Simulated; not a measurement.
## ThAs2 (P4/nmm) as a conductor: channels at the Fermi level

Is ThAs2 (P4/nmm) a good ballistic conductor along one low-index direction?

Calculated with an electronic-structure code; plane-wave DFT, PBEsol, PAW files; ballistic transport by layer matching (Landauer), zero bias.

### 1. Starting point

The structure is tetragonal, space group P4/nmm (No. 129). Conventional cell: a = 4.106 Å, b = 4.106 Å, c = 8.608 Å, α = 90.00°, β = 90.00°, γ = 90.00°. Th has 9 As at 2.99 to 3.17 Å nearest. Nearest to As lie 4 As at 2.90 Å and 4 Th at 3.17 Å. Nearest to As lie 5 Th at 2.99 to 3.06 Å. Farther neighbours are not listed.

### 2. The bulk crystal

A single point of the primitive cell comes first: the pressure and the density of states show where the cell and the Fermi level stand.

input.yaml reads:

```yaml
crystal:
  lattice:
    - [4.10575996, 0.0, 0.0]
    - [0.0, 4.10575996, 0.0]
    - [0.0, 0.0, 8.60776039]
  atoms:
    - { symbol: Th, position: [0.0, 0.5, 0.28120287] }
    - { symbol: Th, position: [0.5, 0.0, 0.71879713] }
    - { symbol: As, position: [0.5, 0.5, 0.0] }
    - { symbol: As, position: [0.0, 0.0, 0.0] }
    - { symbol: As, position: [0.0, 0.5, 0.63658688] }
    - { symbol: As, position: [0.5, 0.0, 0.36341312] }
hamiltonian:
  xc: pbesol
scf:
  occupations: { method: fermi_dirac, width: 0.05 }
kpoints:
  mp_grid: { grid: [10, 10, 5] }
output:
  dos: { projected: false, e_range: [-8, 6], de: 0.05 }
  forces: true
  stress: true
  write_potential: true
  write_density: true
  volumetric_format: npy
  elf: true
```

Launch:

```bash
$ dft run input.yaml --threads 8 --pin off --max-ram 15360MiB --backend cpu --events-out ev --progress --plain --runs-dir out
```

Numbers of over 12 decimals in the logs are rounded to 6 here.

What it wrote:

```text
Engine: dft, aarch64-unknown-linux-gnu
Pseudopotentials: kind: paw
Pseudopotential: Th, paw, valence charge 12, recommended cutoff 420 eV (normal), Th.paw
Pseudopotential: As, paw, valence charge 15, recommended cutoff 420 eV (normal), As.paw
Functional definition: PBEsol
  exchange = pbesol_x
  correlation = pbesol_c
Crystal: 6 atoms, lattice volume = 145.103 Å³
Basis set: ecut = 420 eV, 2821 PW (Γ), exchange–correlation on 60×60×120 points (8 copies of the dense FFT grid, shifted against one another)
Bands: 51, of which v1, the nominal top of the filled ones, is band 42 counted from 1 (41 counted from 0)
Symmetry: 16 space group operations
Space group: P4/nmm (ITA 129), of the structure as read, at distance tolerance 5.3e-5 Å
k-points: 63 of 500
Non-local potential: Th, projectors of the file, l = 0: 3, l = 1: 2, l = 2: 2, l = 3: 3
Non-local potential: As, projectors of the file, l = 0: 2, l = 1: 2, l = 2: 3, l = 3: 1
PAW form: soft (Blöchl's): semilocal exchange-correlation on the pseudo side does not see the compensation charge
PAW frozen core: Th, regenerated for the run's functional, and the local potential with it (the file was generated under x = pbe(κ = 0.804, μ = 0.219515), c = pbe(β = 0.066725))
PAW frozen core: As, regenerated for the run's functional, and the local potential with it (the file was generated under x = pbe(κ = 0.804, μ = 0.219515), c = pbe(β = 0.066725))
PAW one-centre angular grid: Th, 590 points (default); XC on 64 Gauss nodes
PAW one-centre angular grid: As, 590 points (default); XC on 64 Gauss nodes
Initial density: superposition of atomic densities (neutral atoms: chi_scale 0, normalization atom), corrected by the library's trained network
Initial wavefunctions: pseudopotential atomic-orbital guess
Functional: x = pbesol(κ = 0.804, μ = 0.123457), c = pbesol(β = 0.046)
SCF iter   1: F=—  HF=-45370.651480 eV  |F-HF|=—  |Δ(HF+E_count)|=         —  Δρ=5.95e-3  dr2=3.12e-2  ethr=1.77e-3  ⟨swp⟩=5.6  Hψ=11418  notcnv=0  defer=1
preconditioner: auto → Kerker (q_TF=auto, 2.491 Å⁻¹)  [metal: Δε(μ)=0.026 eV  Ē_g=10.220 eV  σ=0.050 eV  W_gap=0.13  n_scr=38 (ndim 8)  ℏωp=19.5 eV  f_vac=0.000  D(μ)=1.75/eV (n_scr^D=4)]
SCF iter   2: F=—  HF=-45370.649795 eV  |F-HF|=—  |Δ(HF+E_count)|=   1.69e-3  Δρ=3.34e-3  dr2=8.24e-3  ethr=3.71e-5  ⟨swp⟩=3.3  Hψ=6070  notcnv=0  defer=138
SCF iter   3: F=—  HF=-45370.652053 eV  |F-HF|=—  |Δ(HF+E_count)|=   2.26e-3  Δρ=6.91e-4  dr2=6.86e-4  ethr=9.82e-6  ⟨swp⟩=2.0  Hψ=3819  notcnv=0  defer=138
SCF iter   4: F=—  HF=-45370.652050 eV  |F-HF|=—  |Δ(HF+E_count)|=   3.55e-6  Δρ=1.67e-4  dr2=1.26e-4  ethr=8.16e-7  ⟨swp⟩=2.0  Hψ=5598  notcnv=0  defer=138
SCF iter   5: F=—  HF=-45370.652035 eV  |F-HF|=—  |Δ(HF+E_count)|=   1.52e-5  Δρ=6.15e-5  dr2=2.92e-5  ethr=1.50e-7  ⟨swp⟩=2.0  Hψ=5589  notcnv=0  defer=138
SCF iter   6: F=—  HF=-45370.652034 eV  |F-HF|=—  |Δ(HF+E_count)|=   2.84e-7  Δρ=2.22e-5  dr2=2.27e-6  ethr=3.47e-8  ⟨swp⟩=2.0  Hψ=5606  notcnv=0  defer=138
SCF iter   7: F=—  HF=-45370.652034 eV  |F-HF|=—  |Δ(HF+E_count)|=   2.65e-7  Δρ=8.61e-6  dr2=3.67e-7  ethr=2.70e-9  ⟨swp⟩=2.0  Hψ=5611  notcnv=0  defer=138
SCF iter   8: F=-45370.652034 eV  HF=-45370.652034 eV  |F-HF|=1.03e-8  |Δ(HF+E_count)|=   1.17e-7  Δρ=4.08e-6  dr2=2.77e-8  ethr=1.19e-10  ⟨swp⟩=15.5  Hψ=23755  notcnv=0
SCF 1 converged in 8 iterations: F = -45370.652034 eV  dr2 = 2.77e-8
  greatest PAW one-centre occupation: 0.999 electrons in one spin orbital (limit 2), on the As atom at site 3 (counted from 0), in its partial waves of l = 2
SCF converged after 8 iterations
Free energy (F): -45370.652034 eV
Harris-Foulkes:  -45370.652034 eV  (|F-HF|=1.03e-8)
Internal energy: -45370.637050 eV  (E = F + TS)
E sigma→0 (E₀):  -45370.644542 eV
Entropy (-TS):   -0.014984 eV (-2.497 meV/atom)
Fermi energy:    12.510184 eV
--- Per-component energies (eV) ---
  E_band       = -822.055863
  E_kinetic    = 863.940202
  E_local      = -7491.317773  (includes V_loc(G=0)·N_el)
  E_nonlocal   = -2353.831793
  E_hartree    = 4002.355932
  E_xc         = -1088.726276
  E_vxc        = -675.193062  (∫ρ·V_xc dr)
  E_paw        = -30919.360334  (= ΣΔE_a)
  E_vpaw       = 829.637101  (= ΣTr[D̂ρ^β])
  E_aug_tail   = 0.000033  (compensation charges beyond the density's cutoff)
  E_ewald      = -8387.837412
  E_core_change = 4.140372  (= ΣΔE_core)
  E_smearing   = -0.014984  (= −TS)
  E_closure    = 0.000000  (closes the sum)
  Σ components = -45370.652034   (vs F -45370.652034, Δ=0.00e0)
--- Forces (eV/Å), atoms counted from 1 ---
  atom   1  Th    -0.00000000     0.00000000     0.00392983
  atom   2  Th     0.00000000     0.00000000    -0.00392983
  atom   3  As     0.00000000     0.00000000     0.00000000
  atom   4  As    -0.00000000     0.00000000    -0.00000000
  atom   5  As     0.00000000     0.00000000     0.07705965
  atom   6  As    -0.00000000     0.00000000    -0.07705965
  max |Σ_I F_I| component: 0.00e0 eV/Å
--- Stress (GPa, compression-positive) ---
       -3.320744      -0.000000      -0.000000
       -0.000000      -3.320744      -0.000000
       -0.000000      -0.000000      -3.653203
  P = ⅓ Tr σ = -3.4316 GPa (-34.316 kbar)
--- Band table (eV; the first three rows and the last of 63) ---
  k-point 0: bands = [... 38 lower, 11.4646, 12.2464, 12.4186, 12.4186, 13.3513, 14.2695, 14.6736, 14.6736, ... 5 higher]
  k-point 1: bands = [... 38 lower, 11.4229, 12.4164, 12.4465, 12.4465, 12.9014, 14.0504, 14.5676, 14.6878, ... 5 higher]
  k-point 2: bands = [... 38 lower, 11.3587, 11.9762, 12.4891, 12.4891, 12.7781, 13.6341, 14.6852, 14.6986, ... 5 higher]
  k-point 62: bands = [... 38 lower, 11.5149, 11.5149, 12.2891, 12.2891, 14.6495, 14.6495, 14.8700, 14.8700, ... 5 higher]
```

The job ended after 7.1 s (8 threads of Arm Neoverse V1, shared host; peak memory 0.86 GiB).

Numbers from this step:

| Quantity | Value |
| --- | --- |
| free energy | -45370.6520 eV |
| energy at zero smearing | -45370.6445 eV |
| Fermi energy | 12.51 eV |
| pressure | -3.432 GPa |

The density of states has structure finer than the step of the table below, so its rows give means over 0.5 eV, whole bins alone (the curve runs from -8 to 2.15 eV). Peaks (eV: height): -3.70: 3.67, -2.75: 6.41, -1.95: 8.73, -1.45: 9.03, -0.65: 6.77.

Cut short of the highest computed levels, where the bands run out. Density of states against energy, zero at the Fermi level; means over each step:

energy (eV), density of states (states/eV a cell) and a bar:
```
     -7.5        0.0 
     -7.0        0.0 
     -6.5        0.0 
     -6.0        0.0 
     -5.5        0.0 
     -5.0        0.5 ##
     -4.5        1.1 #####
     -4.0        2.7 ###########
     -3.5        2.9 ############
     -3.0        3.9 ################
     -2.5        4.1 #################
     -2.0        6.5 ############################
     -1.5        7.1 ##############################
     -1.0        4.2 ##################
     -0.5        5.5 #######################
      0.0        2.1 #########
      0.5        2.0 ########
      1.0        1.5 ######
      1.5        3.0 #############
```

Electrostatic potential energy in the ac plane at fractional y = 0.000, with atoms of Th and As within 0.2 Å of it. With pseudopotentials it is smooth inside the atoms' cores, unlike the true potential.

Ten even steps from '0' (-65 eV) to '9' (21 eV), each cell a mean:
```
99778999998779
77788999998877
78888888888888
99888766678899
99886422357889
99874100026789
99873000005789
99874100026789
99886422357899
99988766778899
99998888889999
99999888899999
99998877789999
99997788778999
99987799977899
99987899977899
99987788778999
99998877789999
99999999999999
99999999999999
88999999999988
77889999999877
98779999998778
99778999998789
```
Columns run along a (4.1 Å; values clipped at the 3rd and 97th percentile), rows up along c (8.6 Å). Atoms in or near the plane, at fractional coordinates: Th at (0.50, 0.72), As at (0.00, 0.00), As at (0.50, 0.36).

Valence density in the ac plane at fractional y = 0.000, with atoms of Th and As within 0.2 Å of it. It is the smooth field of the valence electrons, not physical close to the nuclei.

Ten steps, logarithmic in the rise over the least value, from '_' (0 e/Å³) to '@' (28 e/Å³), each cell a mean:
```
@@##==::..__________..::++%%
++==::..____________....--==
::::....____________......::
..........::::::::..........
______..::----------::..____
______..--==--------::..____
____..::----::::------..____
______..------------::..____
______..::----------..______
________....::::::..________
____________......__________
__________..........________
________....::::::....______
______..::--****++--....____
______..--++%%@@##++::..____
____....--++%%@@%%++::..____
______..::--****++--....____
________....::::::....______
______________..____________
____________________________
......__________________....
----....______________..::--
##**--..____________..::==**
@@%%==::..__________..::**@@
```
Columns run along a (4.1 Å), rows up along c (8.6 Å). Atoms in or near the plane, at fractional coordinates: Th at (0.50, 0.72), As at (0.00, 0.00), As at (0.50, 0.36).

ELF in the ac plane at fractional y = 0.000, with atoms of Th and As within 0.2 Å of it. It is the smooth field of the valence electrons, not physical close to the nuclei.

Ten even steps from '0' (0.01) to '9' (0.81), each cell a mean:
```
34776311146763
77875210136887
99863211124689
87533566653367
43238998996223
11159931598411
11269600189511
11159932598311
11126999985101
11002578641001
00001244321000
00125677764210
01367888887521
12678754678742
13788522368852
23788522368863
13688754678852
12468777787631
22235666654322
65322222222246
98741000012589
88863100014788
45764200125775
32675310136742
```
Columns run along a (4.1 Å), rows up along c (8.6 Å). Atoms in or near the plane, at fractional coordinates: Th at (0.50, 0.72), As at (0.00, 0.00), As at (0.50, 0.36).

The pressure of -3.4 GPa shows that this functional would shrink the cell, by an amount that the stiffness sets; the lattice is kept as given.

### 3. Current along the normal of (001)

The cell is set up so that its first two vectors span the (001) plane. A perfect crystal passes every channel, so the count of right-moving states at the Fermi level is the result. The mesh across the current, 18×18, is finer than the density's, because channels open and close sharply across the zone. Energies from -0.27 to 0.27 eV in steps of 0.036 eV cover the slope of the Fermi function at 300 K, so the program can form a conductance.

System of this step: ThAs2. The structure is tetragonal, space group P4/nmm (No. 129). Conventional cell: a = 4.106 Å, b = 4.106 Å, c = 8.608 Å, α = 90.00°, β = 90.00°, γ = 90.00°. Nearest to As lie 4 As at 2.90 Å and 4 Th at 3.17 Å. Nearest to Th lie 9 As at 2.99 to 3.17 Å. Nearest to As lie 5 Th at 2.99 to 3.06 Å. built on the (0 0 1) plane. Farther neighbours are not listed.

input.yaml reads:

```yaml
crystal:
  lattice:
    - [4.10575996, 0.0, 0.0]
    - [0.0, 4.10575996, 0.0]
    - [0.0, 0.0, 8.60776039]
  atoms:
    - { symbol: As, position: [0.0, 0.0, 0.0] }
    - { symbol: As, position: [0.5, 0.5, 0.0] }
    - { symbol: Th, position: [0.0, 0.5, 0.28120287] }
    - { symbol: As, position: [0.5, 0.0, 0.36341312] }
    - { symbol: As, position: [0.0, 0.5, 0.63658688] }
    - { symbol: Th, position: [0.5, 0.0, 0.71879713] }
hamiltonian:
  xc: pbesol
scf:
  occupations: { method: fermi_dirac, width: 0.05 }
kpoints:
  mp_grid: { grid: [10, 10, 5] }
output:
  transmission:
    leads: [[0, 0]]
    kmesh: [18, 18]
    e_range: [-0.27, 0.27]
    de: 0.036
```

What it wrote:

```text
[...]
Crystal: 6 atoms, lattice volume = 145.103 Å³
Basis set: ecut = 420 eV, 2821 PW (Γ)
Bands: 51, of which v1, the nominal top of the filled ones, is band 42 counted from 1 (41 counted from 0)
Symmetry: 16 space group operations
[...]
k-points: 63 of 500
[...]
SCF iter   1: F=—  HF=-45370.651462 eV  |F-HF|=—  |Δ(HF+E_count)|=         —  Δρ=5.95e-3  dr2=3.11e-2  ethr=1.77e-3  ⟨swp⟩=5.6  Hψ=11419  notcnv=0  defer=1
[...]
SCF iter   8: F=-45370.652036 eV  HF=-45370.652036 eV  |F-HF|=1.03e-8  |Δ(HF+E_count)|=   1.18e-7  Δρ=4.08e-6  dr2=2.77e-8  ethr=1.19e-10  ⟨swp⟩=9.4  Hψ=10570  notcnv=0
SCF 1 converged in 8 iterations: F = -45370.652036 eV  dr2 = 2.77e-8
[...]
transmission: 90 of 825 steps passed
transmission: 165 of 825 steps passed
[...]
transmission: 825 of 825 steps passed
SCF converged after 8 iterations
Free energy (F): -45370.652036 eV
[...]
Internal energy: -45370.637052 eV  (E = F + TS)
E sigma→0 (E₀):  -45370.644544 eV
Entropy (-TS):   -0.014984 eV (-2.497 meV/atom)
Fermi energy:    12.510184 eV
[...]
--- Band table (eV; the first three rows and the last of 63) ---
  k-point 0: bands = [... 38 lower, 11.4646, 12.2464, 12.4186, 12.4186, 13.3513, 14.2695, 14.6736, 14.6736, ... 5 higher]
  k-point 1: bands = [... 38 lower, 11.4229, 12.4164, 12.4465, 12.4465, 12.9014, 14.0504, 14.5676, 14.6878, ... 5 higher]
  k-point 2: bands = [... 38 lower, 11.3587, 11.9762, 12.4891, 12.4891, 12.7781, 13.6341, 14.6852, 14.6986, ... 5 higher]
  k-point 62: bands = [... 38 lower, 11.5149, 11.5149, 12.2891, 12.2891, 14.6495, 14.6495, 14.8700, 14.8700, ... 5 higher]
--- Transmission ---
  basis      : 145 plane waves across, 15 finite elements along
  points     : 55, standing for a mesh of 18 x 18
  filling    : by the input's occupations and mesh, since the crystals that have channels conduct as metals do. If one of these is a semiconductor, that mesh has misplaced its level
  energies   : 16 from -0.270000 to 0.270000 eV about the Fermi level, 0.036000 eV apart; the leads are filled to 0.000000 eV, and channels, transmission and decay are at 0.018000 eV
  crystal 0  : As4Th2, at the sites [0, 0], period 8.6078 Å: whole cells are its period
    offset         : up to 0.0000 Å between an atom of the period and one for which it stands
    filled         : 8.1 meV over the level at which it is neutral
    channels       : 5.246914e-1 a spin
    conductance    : 2.4847e14 S/m² at 300 K; may be off by some 0.0 % by where its bands' edges are placed, 16.7 % from the k-mesh, 0.8 % from the distance to neutral
    slowest decay  : 0.0434 /Å at (0.4444, 0.0556)
```

The job ended after 2.4 min (8 threads; peak memory 1 GiB; 13 min of CPU time).

This step gave:

| Item | Value |
| --- | --- |
| cell area | 16.86 Å² |
| ballistic conductance of the lead | 2.48e14 S/m² |
| estimated errors of the lead's conductance | 0, 16.7, 0.8 % (band edges, k-mesh, distance from neutral) |
| lead conductance per cell | 0.5406 G₀ |

Per spin. Table of open channels, zone mean, lead by energy, zero at the Fermi level:

```tsv
energy (eV)	open channels, zone mean, lead
-0.270	0.670
-0.234	0.611
-0.198	0.574
-0.162	0.685
-0.126	0.660
-0.090	0.605
-0.054	0.593
-0.018	0.506
0.018	0.525
0.054	0.525
0.090	0.5
0.126	0.525
0.162	0.475
0.198	0.488
0.234	0.451
0.270	0.475
```

(Continued in part 2 of 2.)

[Logs are printed without paths, hosts, clocks, repeated set-up lines and the standing remarks that a program may print on its own settings, such as how far it seeks lower states.]

[Hosts, paths, dates, database ids (printed as entryN), source tags and the programs' standing remarks are cut or masked in the printed files.]
